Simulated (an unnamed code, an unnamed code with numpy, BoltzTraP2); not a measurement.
# Carriers in BaO, part 2 of 2

How do electrons and holes move in BaO? Find the band edges, their curvature and the transport coefficients against doping.

unnamed code; DFT LDA, scalar-relativistic, plane waves, PAW.

So far, gap on the ground-state mesh (eV): step 2 (a first look on a coarse mesh) 2.40; step 3 (relaxing the structure) 2.41; step 5 (tight relaxation) 2.41.

### 8. Transport from the interpolated bands

The bands are interpolated by star functions and summed on a fine mesh. With rigid bands and one relaxation time τ, the Seebeck coefficient is free of τ and the conductivities scale with it.

This step: DFT LDA, scalar-relativistic, plane waves, PAW (unnamed code with numpy post-processing).

Numbers from this step:

* hole density-of-states mass at 300 K: 4.14 m_e, all valleys
* electron density-of-states mass at 300 K: 1.15 m_e, all valleys; rough where light
* gap used: 2.365 eV

Rigid bands, constant relaxation time; rows that the mesh does not resolve are left out; y agrees with x. Transport, by row, the first 40 of 48 rows:

| T (K) | doping (cm^-3, + holes) | mu - E_VBM (eV) | S x (uV/K) | S z (uV/K) | sigma/tau x (1/(Ω m s)) | sigma/tau z (1/(Ω m s)) | kappa_e/tau x (W/(m K s)) | kappa_e/tau z (W/(m K s)) | S² sigma/tau x (W/(m K² s)) | S² sigma/tau z (W/(m K² s)) | R_H, B along z (cm³/C) | Lorenz number (1e-8 V²/K²) | conductivity mass (m_e) | minority/majority carriers | mean S with tau ~ 1/DOS (uV/K) |
| --- | --- | --- | --- | --- | --- | --- | --- | --- | --- | --- | --- | --- | --- | --- | --- |
| 300 | -1.00e21 | 2.644 | -38.5 | -41.5 | 4.03e19 | 5.27e19 | 2.87e14 | 3.78e14 | 5.96e10 | 9.06e10 | -0.00452 | 2.38 | 0.634 | 7.90e-46 | -17.4 |
| 300 | -3.00e20 | 2.496 | -78.2 | -78.1 | 1.34e19 | 1.69e19 | 9.00e13 | 1.15e14 | 8.22e10 | 1.03e11 | -0.0167 | 2.25 | 0.579 | 8.20e-43 | -46.7 |
| 300 | -1.00e20 | 2.422 | -138.6 | -136.1 | 4.67e18 | 5.98e18 | 2.88e13 | 3.72e13 | 8.97e10 | 1.11e11 | -0.0516 | 2.06 | 0.552 | 4.30e-41 | -97.7 |
| 300 | -3.00e19 | 2.373 | -226.3 | -222.7 | 1.42e18 | 1.86e18 | 8.27e12 | 1.07e13 | 7.29e10 | 9.21e10 | -0.173 | 1.93 | 0.539 | 9.60e-40 | -179.2 |
| 300 | -1.00e19 | 2.339 | -315.9 | -311.8 | 4.77e17 | 6.26e17 | 2.70e12 | 3.52e12 | 4.76e10 | 6.09e10 | -0.521 | 1.88 | 0.535 | 1.10e-38 | -266.2 |
| 300 | -3.00e18 | 2.306 | -417.7 | -413.5 | 1.43e17 | 1.89e17 | 8.05e11 | 1.05e12 | 2.50e10 | 3.23e10 | -1.74 | 1.86 | 0.533 | 1.30e-37 | -367.1 |
| 300 | -1.00e18 | 2.277 | -511.9 | -507.6 | 4.78e16 | 6.30e16 | 2.68e11 | 3.49e11 | 1.25e10 | 1.62e10 | -5.22 | 1.86 | 0.533 | 1.20e-36 | -460.9 |
| 300 | -1.00e17 | 2.217 | -710.1 | -705.8 | 4.78e15 | 6.30e15 | 2.67e10 | 3.49e10 | 2.41e9 | 3.14e9 | -52.2 | 1.86 | 0.533 | 1.20e-34 | -658.9 |
| 300 | 1.00e17 | 0.1979 | 902.1 | 909 | 1.91e15 | 3.49e15 | 1.18e10 | 2.08e10 | 1.56e9 | 2.88e9 | 63.3 | 2.02 | 1.16 | 1.20e-34 | 825.8 |
| 300 | 1.00e18 | 0.1384 | 703.7 | 710.6 | 1.91e16 | 3.49e16 | 1.18e11 | 2.08e11 | 9.47e9 | 1.76e10 | 6.33 | 2.02 | 1.16 | 1.20e-36 | 627.5 |
| 300 | 3.00e18 | 0.1099 | 609.2 | 616 | 5.74e16 | 1.05e17 | 3.53e11 | 6.25e11 | 2.13e10 | 3.97e10 | 2.11 | 2.02 | 1.16 | 1.30e-37 | 533.1 |
| 300 | 1.00e19 | 0.0786 | 505.8 | 512.6 | 1.91e17 | 3.49e17 | 1.18e12 | 2.08e12 | 4.89e10 | 9.17e10 | 0.633 | 2.02 | 1.16 | 1.20e-38 | 430.1 |
| 300 | 3.00e19 | 0.0495 | 412.1 | 418.7 | 5.73e17 | 1.05e18 | 3.52e12 | 6.24e12 | 9.73e10 | 1.84e11 | 0.211 | 2.02 | 1.16 | 1.30e-39 | 337.6 |
| 300 | 1.00e20 | 0.0162 | 311.8 | 317.6 | 1.90e18 | 3.50e18 | 1.17e13 | 2.08e13 | 1.85e11 | 3.53e11 | 0.0631 | 2.02 | 1.16 | 1.10e-40 | 240.6 |
| 300 | 3.00e20 | -0.0181 | 225.4 | 229.3 | 5.64e18 | 1.05e19 | 3.51e13 | 6.26e13 | 2.86e11 | 5.54e11 | 0.0209 | 2.03 | 1.16 | 9.40e-42 | 161 |
| 300 | 1.00e21 | -0.0672 | 143.5 | 142.4 | 1.82e19 | 3.48e19 | 1.17e14 | 2.12e14 | 3.75e11 | 7.05e11 | 0.00621 | 2.09 | 1.19 | 4.20e-43 | 87.9 |
| 600 | -1.00e21 | 2.633 | -75.7 | -80.5 | 3.93e19 | 5.18e19 | 5.25e14 | 7.03e14 | 2.25e11 | 3.36e11 | -0.00445 | 2.24 | 0.648 | 6.00e-23 | -36.3 |
| 600 | -3.00e20 | 2.477 | -139.9 | -142.2 | 1.30e19 | 1.66e19 | 1.59e14 | 2.11e14 | 2.54e11 | 3.35e11 | -0.0163 | 2.07 | 0.596 | 4.10e-21 | -93.4 |
| 600 | -1.00e20 | 2.388 | -218.5 | -218.8 | 4.47e18 | 5.72e18 | 5.19e13 | 6.88e13 | 2.13e11 | 2.74e11 | -0.0502 | 1.96 | 0.577 | 6.90e-20 | -166.8 |
| 600 | -3.00e19 | 2.313 | -315.8 | -315.2 | 1.36e18 | 1.74e18 | 1.53e13 | 2.04e13 | 1.35e11 | 1.73e11 | -0.169 | 1.91 | 0.569 | 9.80e-19 | -261.6 |
| 600 | -1.00e19 | 2.252 | -408.5 | -407.7 | 4.54e17 | 5.84e17 | 5.09e12 | 6.75e12 | 7.58e10 | 9.71e10 | -0.507 | 1.89 | 0.566 | 9.50e-18 | -353.5 |
| 600 | -3.00e18 | 2.189 | -511.6 | -510.6 | 1.36e17 | 1.76e17 | 1.52e12 | 2.02e12 | 3.57e10 | 4.58e10 | -1.69 | 1.88 | 0.565 | 1.10e-16 | -456.3 |
| 600 | -1.00e18 | 2.131 | -606.1 | -605.1 | 4.55e16 | 5.86e16 | 5.07e11 | 6.74e11 | 1.67e10 | 2.14e10 | -5.08 | 1.88 | 0.565 | 9.80e-16 | -550.7 |
| 600 | -1.00e17 | 2.012 | -804.4 | -803.4 | 4.55e15 | 5.86e15 | 5.07e10 | 6.73e10 | 2.94e9 | 3.78e9 | -50.8 | 1.88 | 0.565 | 9.90e-14 | -749 |
| 600 | 1.00e17 | 0.4638 | 1004 | 1005 | 1.75e15 | 3.26e15 | 1.79e10 | 3.39e10 | 1.76e9 | 3.30e9 | 62.5 | 1.72 | 1.25 | 9.90e-14 | 938.5 |
| 600 | 1.00e18 | 0.3447 | 805.5 | 806.3 | 1.75e16 | 3.26e16 | 1.79e11 | 3.39e11 | 1.13e10 | 2.12e10 | 6.25 | 1.72 | 1.25 | 9.90e-16 | 740.1 |
| 600 | 3.00e18 | 0.2879 | 710.8 | 711.7 | 5.24e16 | 9.79e16 | 5.38e11 | 1.02e12 | 2.65e10 | 4.96e10 | 2.08 | 1.72 | 1.25 | 1.10e-16 | 645.4 |
| 600 | 1.00e19 | 0.2255 | 607.1 | 608 | 1.75e17 | 3.26e17 | 1.79e12 | 3.39e12 | 6.44e10 | 1.21e11 | 0.625 | 1.72 | 1.25 | 9.80e-18 | 541.9 |
| 600 | 3.00e19 | 0.1684 | 512.7 | 513.5 | 5.24e17 | 9.79e17 | 5.37e12 | 1.02e13 | 1.38e11 | 2.58e11 | 0.208 | 1.72 | 1.25 | 1.10e-18 | 447.7 |
| 600 | 1.00e20 | 0.1049 | 409.7 | 410.4 | 1.74e18 | 3.26e18 | 1.79e13 | 3.39e13 | 2.93e11 | 5.49e11 | 0.0625 | 1.72 | 1.25 | 9.50e-20 | 345.7 |
| 600 | 3.00e20 | 0.0446 | 317.2 | 317.6 | 5.20e18 | 9.72e18 | 5.33e13 | 1.02e14 | 5.23e11 | 9.80e11 | 0.0208 | 1.72 | 1.26 | 9.90e-21 | 255.7 |
| 600 | 1.00e21 | -0.029 | 219.8 | 219.7 | 1.70e19 | 3.18e19 | 1.74e14 | 3.37e14 | 8.20e11 | 1.53e12 | 0.00622 | 1.74 | 1.29 | 7.10e-22 | 165.7 |
| 900 | -1.00e21 | 2.614 | -109.2 | -115.3 | 3.76e19 | 5.02e19 | 7.00e14 | 9.72e14 | 4.49e11 | 6.68e11 | -0.00437 | 2.1 | 0.674 | 3.80e-15 | -56.8 |
| 900 | -3.00e20 | 2.444 | -186.2 | -190.8 | 1.24e19 | 1.60e19 | 2.15e14 | 2.95e14 | 4.29e11 | 5.84e11 | -0.0158 | 1.98 | 0.622 | 1.10e-13 | -130.6 |
| 900 | -1.00e20 | 2.333 | -271.3 | -274.7 | 4.24e18 | 5.48e18 | 7.14e13 | 9.77e13 | 3.12e11 | 4.13e11 | -0.0486 | 1.91 | 0.606 | 1.40e-12 | -213.2 |
| 900 | -3.00e19 | 2.231 | -371.3 | -374.2 | 1.28e18 | 1.66e18 | 2.13e13 | 2.92e13 | 1.77e11 | 2.32e11 | -0.163 | 1.89 | 0.6 | 1.80e-11 | -312.2 |
| 900 | -1.00e19 | 2.143 | -464.9 | -467.6 | 4.30e17 | 5.55e17 | 7.10e12 | 9.72e12 | 9.29e10 | 1.21e11 | -0.491 | 1.88 | 0.598 | 1.60e-10 | -405.4 |
| 900 | -3.00e18 | 2.048 | -568.3 | -571 | 1.29e17 | 1.67e17 | 2.13e12 | 2.91e12 | 4.17e10 | 5.43e10 | -1.64 | 1.88 | 0.597 | 1.90e-9 | -508.7 |
| 900 | -1.00e18 | 1.963 | -662.9 | -665.5 | 4.30e16 | 5.56e16 | 7.10e11 | 9.71e11 | 1.89e10 | 2.46e10 | -4.92 | 1.88 | 0.597 | 1.70e-8 | -603.2 |
| 900 | -1.00e17 | 1.784 | -861.2 | -863.9 | 4.30e15 | 5.56e15 | 7.10e10 | 9.72e10 | 3.19e9 | 4.15e9 | -49.2 | 1.88 | 0.597 | 1.70e-6 | -801.5 |

Mean of the diagonal. The Seebeck coefficient by p-type doping:

| p-type doping (cm^-3) | 300 K (μV/K) | 600 K (μV/K) | 900 K (μV/K) |
| --- | --- | --- | --- |
| 1.0e17 | 904 | 1004 | 1052 |
| 1.0e18 | 706 | 806 | 853 |
| 3.0e18 | 611 | 711 | 759 |
| 1.0e19 | 508 | 607 | 655 |
| 3.0e19 | 414 | 513 | 560 |
| 1.0e20 | 314 | 410 | 457 |
| 3.0e20 | 227 | 317 | 363 |
| 1.0e21 | 143 | 220 | 262 |

The density of states has structure finer than the step of the table below, so its rows give means over 0.2 eV, whole bins alone (the curve runs from -1.5 to 3.86 eV). Peaks (eV: height): -1.04: 14.0, 3.76: 2.32.

Density of states against energy, zero at the valence-band maximum; means over each step:

| energy (eV) | density of states (states/eV/cell) |
| --- | --- |
| -1.4 | 6.82 |
| -1.2 | 7.65 |
| -1.0 | 11.7 |
| -0.8 | 5.96 |
| -0.6 | 5.91 |
| -0.4 | 5.20 |
| -0.2 | 3.73 |
| 0.0 | 0.575 |
| 0.2 | 0 |
| 0.4 | 0 |
| 0.6 | 0 |
| 0.8 | 0 |
| 1.0 | 0 |
| 1.2 | 0 |
| 1.4 | 0 |
| 1.6 | 0 |
| 1.8 | 0 |
| 2.0 | 0 |
| 2.2 | 0 |
| 2.4 | 0.112 |
| 2.6 | 0.405 |
| 2.8 | 0.762 |
| 3.0 | 1.45 |
| 3.2 | 1.87 |
| 3.4 | 1.71 |
| 3.6 | 1.50 |

Settings: bands on 18×18×10 points, 1426 star functions (5 a point), sums on 112×112×55; no shift of the gap.

The thermal density-of-states mass of electrons, 1.1 mₑ, agrees with 1.1 mₑ from the curvature and the valley count.

### 9. BoltzTraP2

BoltzTraP2 reads the same dense bands, as an independent check.

This step: DFT LDA, scalar-relativistic, plane waves, PAW; rigid bands, constant relaxation time (BoltzTraP2 26.3.1).

Run with:

```sh
$ btp2 -vv -n 2 interpolate -m 8 -e -0.2 -E 0.2 boltztrap.boltztrap
$ btp2 -vv -n 2 integrate interpolation.bt2 300:1000:300
```

It took 5.4 s on 2 threads of Arm Neoverse V2, shared host; peak memory 0.58 GiB; 6.4 s of CPU time.

Resolved: 1.6 or more steps of the interpolation mesh to the thermal or Fermi wavevector, and some 400 points in the thermal shell; interpolated between the rows of .condtens and .halltens to the stated doping; y agrees with x. Transport, by row:

| T (K) | doping (cm^-3, + holes) | mu - E_VBM (eV) | S x (uV/K) | S z (uV/K) | sigma/tau x (1/(Ω m s)) | sigma/tau z (1/(Ω m s)) | kappa_e/tau x (W/(m K s)) | kappa_e/tau z (W/(m K s)) | R_H xyz, B along z (cm³/C) | resolved by the mesh |
| --- | --- | --- | --- | --- | --- | --- | --- | --- | --- | --- |
| 300 | -1.00e21 | 2.644 | -40 | -39.4 | 4.03e19 | 5.29e19 | 2.86e14 | 3.85e14 | -0.00454 | yes |
| 300 | -3.00e20 | 2.497 | -79.8 | -81.5 | 1.35e19 | 1.68e19 | 9.03e13 | 1.16e14 | -0.0166 | no |
| 300 | -1.00e20 | 2.422 | -137.5 | -135.5 | 4.67e18 | 5.94e18 | 2.88e13 | 3.67e13 | -0.0514 | no |
| 300 | -3.00e19 | 2.372 | -226 | -223 | 1.41e18 | 1.82e18 | 8.26e12 | 1.07e13 | -0.175 | yes |
| 300 | -1.00e19 | 2.338 | -314.8 | -310.7 | 4.70e17 | 6.10e17 | 2.73e12 | 3.56e12 | -0.529 | yes |
| 300 | -1.00e18 | 2.276 | -509.9 | -505.2 | 4.71e16 | 6.15e16 | 2.72e11 | 3.56e11 | -5.29 | yes |
| 300 | 1.00e18 | 0.1381 | 704 | 709.3 | 1.94e16 | 3.55e16 | 1.16e11 | 2.08e11 | 6.25 | yes |
| 300 | 1.00e19 | 0.0783 | 506 | 511.4 | 1.94e17 | 3.55e17 | 1.16e12 | 2.09e12 | 0.624 | yes |
| 300 | 3.00e19 | 0.0493 | 412.2 | 417.6 | 5.80e17 | 1.06e18 | 3.49e12 | 6.27e12 | 0.208 | yes |
| 300 | 1.00e20 | 0.016 | 311.5 | 316.7 | 1.92e18 | 3.54e18 | 1.17e13 | 2.09e13 | 0.0623 | yes |
| 300 | 3.00e20 | -0.0182 | 224.7 | 228.6 | 5.68e18 | 1.06e19 | 3.51e13 | 6.26e13 | 0.0207 | yes |
| 300 | 1.00e21 | -0.0671 | 143.2 | 141.5 | 1.82e19 | 3.48e19 | 1.17e14 | 2.12e14 | 0.00619 | yes |
| 600 | -1.00e21 | 2.633 | -75.9 | -79.7 | 3.93e19 | 5.21e19 | 5.25e14 | 7.02e14 | -0.00446 | yes |
| 600 | -3.00e20 | 2.478 | -139.9 | -143.2 | 1.30e19 | 1.66e19 | 1.59e14 | 2.11e14 | -0.0162 | yes |
| 600 | -1.00e20 | 2.387 | -218.3 | -219.6 | 4.47e18 | 5.69e18 | 5.21e13 | 6.90e13 | -0.0501 | yes |
| 600 | -3.00e19 | 2.312 | -315.5 | -315.8 | 1.36e18 | 1.73e18 | 1.54e13 | 2.04e13 | -0.169 | yes |
| 600 | -1.00e19 | 2.252 | -408.1 | -408.1 | 4.53e17 | 5.79e17 | 5.11e12 | 6.78e12 | -0.508 | yes |
| 600 | -1.00e18 | 2.131 | -605.6 | -605.4 | 4.54e16 | 5.80e16 | 5.09e11 | 6.75e11 | -5.09 | yes |
| 600 | 1.00e18 | 0.3447 | 804.9 | 805.7 | 1.75e16 | 3.27e16 | 1.78e11 | 3.38e11 | 6.23 | yes |
| 600 | 1.00e19 | 0.2255 | 606.7 | 607.5 | 1.75e17 | 3.27e17 | 1.79e12 | 3.40e12 | 0.623 | yes |
| 600 | 3.00e19 | 0.1683 | 512.3 | 513 | 5.25e17 | 9.80e17 | 5.38e12 | 1.02e13 | 0.208 | yes |
| 600 | 1.00e20 | 0.1049 | 409.3 | 409.9 | 1.75e18 | 3.26e18 | 1.79e13 | 3.40e13 | 0.0622 | yes |
| 600 | 3.00e20 | 0.0446 | 316.8 | 317.2 | 5.20e18 | 9.72e18 | 5.34e13 | 1.02e14 | 0.0207 | yes |
| 600 | 1.00e21 | -0.029 | 219.5 | 219.5 | 1.70e19 | 3.18e19 | 1.75e14 | 3.38e14 | 0.00621 | yes |
| 900 | -1.00e21 | 2.613 | -109.2 | -114.8 | 3.76e19 | 5.03e19 | 6.99e14 | 9.71e14 | -0.00437 | yes |
| 900 | -3.00e20 | 2.444 | -186.2 | -191.2 | 1.24e19 | 1.61e19 | 2.15e14 | 2.93e14 | -0.0158 | yes |
| 900 | -1.00e20 | 2.333 | -271.1 | -275.2 | 4.24e18 | 5.47e18 | 7.15e13 | 9.74e13 | -0.0485 | yes |
| 900 | -3.00e19 | 2.23 | -371.2 | -374.7 | 1.28e18 | 1.66e18 | 2.14e13 | 2.91e13 | -0.163 | yes |
| 900 | -1.00e19 | 2.142 | -464.7 | -468.1 | 4.30e17 | 5.53e17 | 7.12e12 | 9.69e12 | -0.491 | yes |
| 900 | -1.00e18 | 1.962 | -662.6 | -665.9 | 4.30e16 | 5.54e16 | 7.10e11 | 9.65e11 | -4.91 | yes |
| 900 | 1.00e18 | 0.5742 | 851.8 | 855.1 | 1.60e16 | 3.00e16 | 2.04e11 | 4.08e11 | 6.24 | yes |
| 900 | 1.00e19 | 0.3955 | 653.5 | 656.8 | 1.60e17 | 3.00e17 | 2.05e12 | 4.09e12 | 0.624 | yes |
| 900 | 3.00e19 | 0.31 | 559 | 562.2 | 4.78e17 | 9.00e17 | 6.14e12 | 1.23e13 | 0.208 | yes |
| 900 | 1.00e20 | 0.2158 | 455.5 | 458.7 | 1.59e18 | 3.00e18 | 2.04e13 | 4.09e13 | 0.0624 | yes |
| 900 | 3.00e20 | 0.1279 | 361.6 | 364.9 | 4.75e18 | 8.94e18 | 6.11e13 | 1.22e14 | 0.0208 | yes |
| 900 | 1.00e21 | 0.0256 | 260.2 | 263.8 | 1.56e19 | 2.93e19 | 2.01e14 | 4.06e14 | 0.00622 | yes |

Where its mesh resolves the carriers it lies within 3 µV/K of the own sums, in the mean over directions.

### 10. Transport again, with the gap or the interpolation changed

Another number of star functions tests whether the interpolation has settled.

This step: DFT LDA, scalar-relativistic, plane waves, PAW (unnamed code with numpy post-processing).

Mean of the diagonal. The Seebeck coefficient by n-type doping:

| n-type doping (cm^-3) | 300 K (μV/K) | 600 K (μV/K) | 900 K (μV/K) |
| --- | --- | --- | --- |
| 1.0e17 | -709 | -804 | -862 |
| 1.0e18 | -510 | -606 | -664 |
| 3.0e18 | -416 | -511 | -569 |
| 1.0e19 | -315 | -408 | -466 |
| 3.0e19 | -225 | -316 | -372 |
| 1.0e20 | -138 | -219 | -272 |
| 3.0e20 | -78.1 | -141 | -188 |
| 1.0e21 | -39.5 | -77.3 | -111 |

Mean of the diagonal. Table of Seebeck coefficient by p-type doping:

| p-type doping (cm^-3) | 300 K (μV/K) | 600 K (μV/K) | 900 K (μV/K) |
| --- | --- | --- | --- |
| 1.0e17 | 904 | 1004 | 1052 |
| 1.0e18 | 706 | 806 | 853 |
| 3.0e18 | 612 | 711 | 759 |
| 1.0e19 | 508 | 608 | 655 |
| 3.0e19 | 414 | 513 | 560 |
| 1.0e20 | 314 | 410 | 457 |
| 3.0e20 | 227 | 317 | 363 |
| 1.0e21 | 143 | 220 | 262 |

Settings: bands on 18×18×10 points, 3274 star functions (12 a point), sums on 147×147×72; no shift of the gap.

For p-type 1e18 cm⁻³ at 900 K the Seebeck coefficient goes from 853 to 853 µV/K.

### 11. Another input tried

In this try the input is made faulty on purpose, to show what that does.

An input tried on the way.

This step: DFT LDA, scalar-relativistic, plane waves, PAW (unnamed code).

input.yaml reads:

```yaml
crystal:
  lattice:
    - [3.7032111223, 2.799e-07, 0.0]
    - [-1.8516058035, 3.2070747675, 0.0]
    - [0.0, 0.0, 6.4720917579]
  atoms:
    - { symbol: Ba, position: [0.3333333333, 0.6666666667, 0.25] }
    - { symbol: Ba, position: [0.6666666667, 0.3333333333, 0.75] }
    - { symbol: O, position: [0.0, 0.0, 0.5] }
    - { symbol: O, position: [0.0, 0.0, 0.0] }
kpoints:
  mp_grid: { grid: [10, 10, 4] }
hamiltonian:
  xc: lda
scf:
  occupations: { method: fixed }
output:
  forces: true
  stress: true
  eigenvalues: true
phonons:
  electrical_resistivity: { temperatures: [300] }
  qmesh: [2, 2, 2]
```

Run with:

```sh
$ dft run input.yaml --threads 2 --pin off --max-ram 5120MiB --backend cpu --events-out ev --progress --plain --runs-dir out
```

Elapsed: 0.02 s, on 2 threads; peak memory 0.031 GiB.

The input was rejected at the start.

The program's message: “Error: phonons.electrical_resistivity with scf.occupations: <method: fixed | width below 1e-15 eV> — under fixed occupations no state is partly filled, and the resistivity is of the states about the F …”

The fault put into the input: a metal's resistivity asked of a crystal with a gap.

### 12. Another input tried

Edit input.yaml of step 11 so:

```diff
@@ -21,3 +21,3 @@
 phonons:
-  electrical_resistivity: { temperatures: [300] }
-  qmesh: [2, 2, 2]
+  method: dfpt
+  electron_phonon_deformation_potentials: {}
```

Elapsed: 0.02 s, on 2 threads; peak memory 0.022 GiB.

The program refused the input before any cycle.

The program's message: “Error: YAML parse error: error: line 23 column 43: missing field `window_half_width`
  --> <input>:23:43
   |
21 | phonons:
22 |   method: dfpt
23 |   electron_phonon_deformation_potentials: {}
   | …”

The fault put into the input: the export lacks its energy window, which has no default.

### 13. Results

```json
{"gap": "2.365 eV, indirect", "valence-band maximum": "H", "conduction-band minimum": "M", "electron masses (mₑ)": "0.414, 0.43, 0.905", "electron valleys": "3", "hole valleys": "2", "hole masses along [100], from the top branch down (mₑ)": "1.27, 1.27", "hole masses along [001], from the top branch down (mₑ)": "0.793, 0.793", "Seebeck coefficient at 300 K, n-type 1e19 cm⁻³ (x, y, z)": "-316, -316, -312 µV/K", "Seebeck coefficient at 300 K, p-type 1e19 cm⁻³ (x, y, z)": "506, 506, 513 µV/K"}
```

What this shows: BaO has an indirect gap of 2.37 eV at this level, from H to M, with conductivity masses of 0.51 mₑ (from the curvature) for electrons and 1.2 mₑ (thermal average) for holes. The conduction valley is anisotropic: its heaviest mass is 2.2 times its lightest. The valence top is 2-fold degenerate, so holes have several branches whose masses depend on direction. At 1e20 cm⁻³ and 300 K the power factor over τ is larger for holes, by a factor of 2.5; equal relaxation times are assumed, which favours heavy bands. BoltzTraP2 and the finer own interpolation differ by 0 µV/K in the median over 34 shared points, 2 at most. Between 1e17 and 1e18 cm⁻³ the Seebeck coefficient of holes falls by 198 µV/K, the (k/e) ln 10 = 198 µV/K a decade of a non-degenerate gas. Semilocal functionals usually give gaps that are too small, and light masses that are too light along with them. Spin–orbit coupling is left out, which can shift and split bands of the heavier elements.

[Launcher and loader lines and one remark on files are left out of these logs.]

[Logs are printed without paths, hosts, clocks, repeated set-up lines and the standing remarks that a program may print on its own settings, such as how far it seeks lower states.]

[Hosts, paths, dates, database ids (printed as entryN), source tags and the programs' standing remarks are cut or masked in the printed files.]
